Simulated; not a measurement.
# MnO (Manganosite): parallel and opposed starts, part 2 of 2

Does MnO (Manganosite) prefer parallel or opposed moments?

Plane-wave spin-polarised DFT; first run at PBE with U = 4 eV on Mn d; each input names its own settings.

So far, largest site moment (μB): step 2 (start 1: ferro +) 4.28; step 3 (run 2 (antiferro q=(0,1/2,1/2) +−)) 4.27; step 4 (start 3: antiferro q=(0,0,1/2) +−) 4.24.

## 5. Start 4: antiferro q=(0,1/2,1/2) +−

Level of this step: PBE with U = 4 eV on Mn d; plane-wave spin-polarised DFT, collinear, PAW, self-consistent single point; PAW set soft_1.

An open shell under U can end in several orbital states, so this order is run again from the occupation matrices of the lowest run so far.

File input.yaml:

```yaml
crystal:
  lattice:
    - [0.0, 2.223, 2.223]
    - [4.446, 0.0, 4.446]
    - [4.446, 2.223, 2.223]
  atoms:
    - { symbol: Mn, position: [0.0, 0.0, 0.0], spin: 4.5 }
    - { symbol: Mn, position: [0.0, 0.5, 0.0], spin: -4.5 }
    - { symbol: O, position: [0.5, 0.0, 0.5] }
    - { symbol: O, position: [0.5, 0.5, 0.5] }
magnetization:
  spin_polarized: true
kpoints:
  mp_grid: { grid: [10, 5, 10] }
hamiltonian:
  xc: pbe
  hubbard:
    occupation_matrices:
      a0_more:
        matrix:
          - [0.9936, 0.0001, 0.0001, 0.0, -0.0003]
          - [0.0001, 0.9966, -0.0001, 0.0003, -0.0001]
          - [0.0001, -0.0001, 0.9966, -0.0003, -0.0001]
          - [0.0, 0.0003, -0.0003, 0.9936, 0.0]
          - [-0.0003, -0.0001, -0.0001, 0.0, 0.9966]
      a0_less:
        matrix:
          - [0.1004, -0.0009, -0.0009, 0.0, 0.0018]
          - [-0.0009, 0.0327, -0.0003, -0.0015, -0.0003]
          - [-0.0009, -0.0003, 0.0327, 0.0015, -0.0003]
          - [0.0, -0.0015, 0.0015, 0.1004, 0.0]
          - [0.0018, -0.0003, -0.0003, 0.0, 0.0327]
    sites:
      - { site: 0, l: d, u_eff: 4.0, starting_ns: [{ spin: up, occupation_matrix: a0_more }, { spin: down, occupation_matrix: a0_less }] }
      - { site: 1, l: d, u_eff: 4.0, starting_ns: [{ spin: up, occupation_matrix: a0_less }, { spin: down, occupation_matrix: a0_more }] }
    projectors: ortho-atomic
  pseudopotentials: { kind: paw, paw: { folder: soft_1 } }
scf:
  occupations: { method: fermi_dirac, width: 0.05 }
  lower_state_search: "off"
checkpoint:
  write: ground.run
  compress: false
  write_wavefunctions: false
  write_every: 100000
```

The run is started by

```console
> dft run input.yaml --threads 4 --pin off --max-ram 8192MiB --backend cpu --events-out ev --progress --plain --runs-dir out
```

Numbers of over 12 decimals in the logs are rounded to 6 here.

Log:

```text
[...]
Crystal: 4 atoms, lattice volume = 43.942 Å³
Basis set: ecut = 420 eV, 855 PW (Γ), FFT grids on a1, a2−a3, −a1+a3
Bands: 31, of which v1, the nominal top of the filled ones, is band 21 counted from 1 (20 counted from 0)
Symmetry: 2 space group operations
k-points: 252 of 500
[...]
Starting moments: Σ|m| = 9 μB on 2 of 4 sites
[...]
Free energy (F): -8931.127063 eV
[...]
Internal energy: -8931.127053 eV  (E = F + TS)
E sigma→0 (E₀):  -8931.127058 eV
Entropy (-TS):   -0.000010 eV (-0.003 meV/atom)
Fermi energy:    13.117972 eV
[...]
--- Specified on-site occupations, and those of the state reported ---
  electrons in the specified blocks: 10.5518 specified, 10.5143 found
[...]
Occupation matrices written to <dir>
[key lines of the parts left out:]
SCF converged after 11 iterations
Magnetization: 0.0000 μB (21.0000 up, 21.0000 down)
```

Wall time 1.9 s (4 threads of AMD EPYC 9R45, shared host); peak memory 0.79 GiB; 7 s of CPU time.

The run ends antiferromagnetic, with moments up to 4.27 μB, 28.1 meV an atom below the first run in free energy.

It lies 0.117 meV an atom below the earlier run of this order.

## 6. Run 5 (ferro +)

An open shell under U can end in several orbital states, so this order is run again from the occupation matrices of the lowest run so far.

Edit input.yaml of step 5 so:

```diff
@@ -3,8 +3,6 @@
     - [0.0, 2.223, 2.223]
-    - [4.446, 0.0, 4.446]
-    - [4.446, 2.223, 2.223]
+    - [2.223, 0.0, 2.223]
+    - [2.223, 2.223, 0.0]
   atoms:
     - { symbol: Mn, position: [0.0, 0.0, 0.0], spin: 4.5 }
-    - { symbol: Mn, position: [0.0, 0.5, 0.0], spin: -4.5 }
-    - { symbol: O, position: [0.5, 0.0, 0.5] }
     - { symbol: O, position: [0.5, 0.5, 0.5] }
@@ -13,3 +11,3 @@
 kpoints:
-  mp_grid: { grid: [10, 5, 10] }
+  mp_grid: { grid: [10, 10, 10] }
 hamiltonian:
@@ -34,3 +32,2 @@
       - { site: 0, l: d, u_eff: 4.0, starting_ns: [{ spin: up, occupation_matrix: a0_more }, { spin: down, occupation_matrix: a0_less }] }
-      - { site: 1, l: d, u_eff: 4.0, starting_ns: [{ spin: up, occupation_matrix: a0_less }, { spin: down, occupation_matrix: a0_more }] }
     projectors: ortho-atomic
```

Log:

```text
[...]
Crystal: 2 atoms, lattice volume = 21.971 Å³
Basis set: ecut = 420 eV, 411 PW (Γ)
Bands: 17, of which v1, the nominal top of the filled ones, is band 11 counted from 1 (10 counted from 0)
Symmetry: 4 space group operations
k-points: 282 of 1000
[...]
Starting moments: Σ|m| = 4.5 μB on 1 of 2 sites
[...]
Free energy (F): -4465.507345 eV
[...]
Internal energy: -4465.507125 eV  (E = F + TS)
E sigma→0 (E₀):  -4465.507235 eV
Entropy (-TS):   -0.000220 eV (-0.110 meV/atom)
Fermi energy:    12.863925 eV
[...]
--- Specified on-site occupations, and those of the state reported ---
  electrons in the specified blocks: 5.2759 specified, 5.2589 found
[...]
Occupation matrices written to <dir>
[key lines of the parts left out:]
SCF converged after 11 iterations
Magnetization: 5.0000 μB (13.0000 up, 8.0000 down)
```

Wall time 1.3 s (4 threads); peak memory 0.49 GiB.

The run ends ferromagnetic, with moments up to 4.28 μB.

It ends on the same state as the earlier run of this order.

## 7. The states side by side

Lowest of the starts tried; no proof of the ground state. Ranking, by row:

| typed order | final state | order kept | energy over the lowest (meV an atom) | energy (meV a magnetic atom) | largest moment (μB) | net moment (μB a cell) | atoms |
| --- | --- | --- | --- | --- | --- | --- | --- |
| antiferro q=(0,0,1/2) +- | antiferromagnetic | yes | 0 | 0 | 4.238 | 0 | 4 |
| antiferro q=(0,1/2,1/2) +- | antiferromagnetic | yes | 10.26 | 20.52 | 4.268 | 0 | 4 |
| ferro + | ferromagnetic | yes | 38.23 | 76.47 | 4.28 | 5 | 2 |

## 8. Do the couplings give these energies?

Couplings from a run on the lowest state (constrained moments), for some of the shells:

| pair | distance (Å) | mean J (meV) | range within the shell (meV) |
| --- | --- | --- | --- |
| Mn–Mn | 3.14 | -3.57 | 0.71 |
| Mn–Mn | 4.45 | -2.45 | 0 |
| Mn–Mn | 5.45 | -0.0144 | 0.011 |
| Mn–Mn | 6.29 | -0.0757 | 0.0073 |
| Mn–Mn | 7.03 | -0.0403 | 0.0065 |
| Mn–Mn | 7.70 | -0.00636 | 0 |
| Mn–Mn | 8.32 | -0.00106 | 0 |
| Mn–Mn | 8.89 | 0.00539 | 0 |

With E = −Σ J e·e over ordered pairs, summed pair by pair out to 9.43 Å, the orders cost (meV a magnetic atom):

| typed order | self-consistent | from the couplings |
| --- | --- | --- |
| antiferro q=(0,0,1/2) +- | 0.0 | 0.0 |
| antiferro q=(0,1/2,1/2) +- | 20.5 | 19.2 |
| ferro + | 76.5 | 78.2 |

## 9. What came out

```yaml
lowest_state_found: antiferromagnetic (typed antiferro q=(0,0,1/2) +−)
largest_site_moment_in_that_state: 4.24 μB
net_moment_a_cell_in_that_state: 0 μB
next_state: antiferromagnetic, 20.5 meV a magnetic atom higher
```

In words: Of the runs that finished, the antiferromagnetic state from the start «antiferro q=(0,0,1/2) +−» lies lowest, with moments up to 4.24 μB, 21 meV a magnetic atom below the next, another antiferromagnetic state. The moments on Mn change by no more than 1 % between the orders, so they keep their size. The couplings rank the orders as the self-consistent runs do; the largest miss is 1.75 meV, on an order at 76.5 meV.

What this leaves open: Only the starts of this study were tried; further patterns, canted and longer-period orders are not in the ranking. The cell is a database entry; whether it is the phase that this substance takes at low temperature was not checked, so the results belong to this structure alone. The program's own search for lower states was off in the run that this rests on. The orders may have ended in unlike orbital states under U, so the ranking may not be one of magnetic orders alone and the state may not be the lowest.

[Logs and program files are shortened in this print: banners, set-up blocks, solver, clock and traceback lines can be left out without a mark of their own.]

[Logs are printed without paths, hosts, clocks, repeated set-up lines and the standing remarks that a program may print on its own settings, such as how far it seeks lower states.]

[Hosts, paths, dates, database ids (printed as entryN), source tags and the programs' standing remarks are cut or masked in the printed files.]

[Where a cell is said to come from a database of computed structures, the database is the Materials Project.]
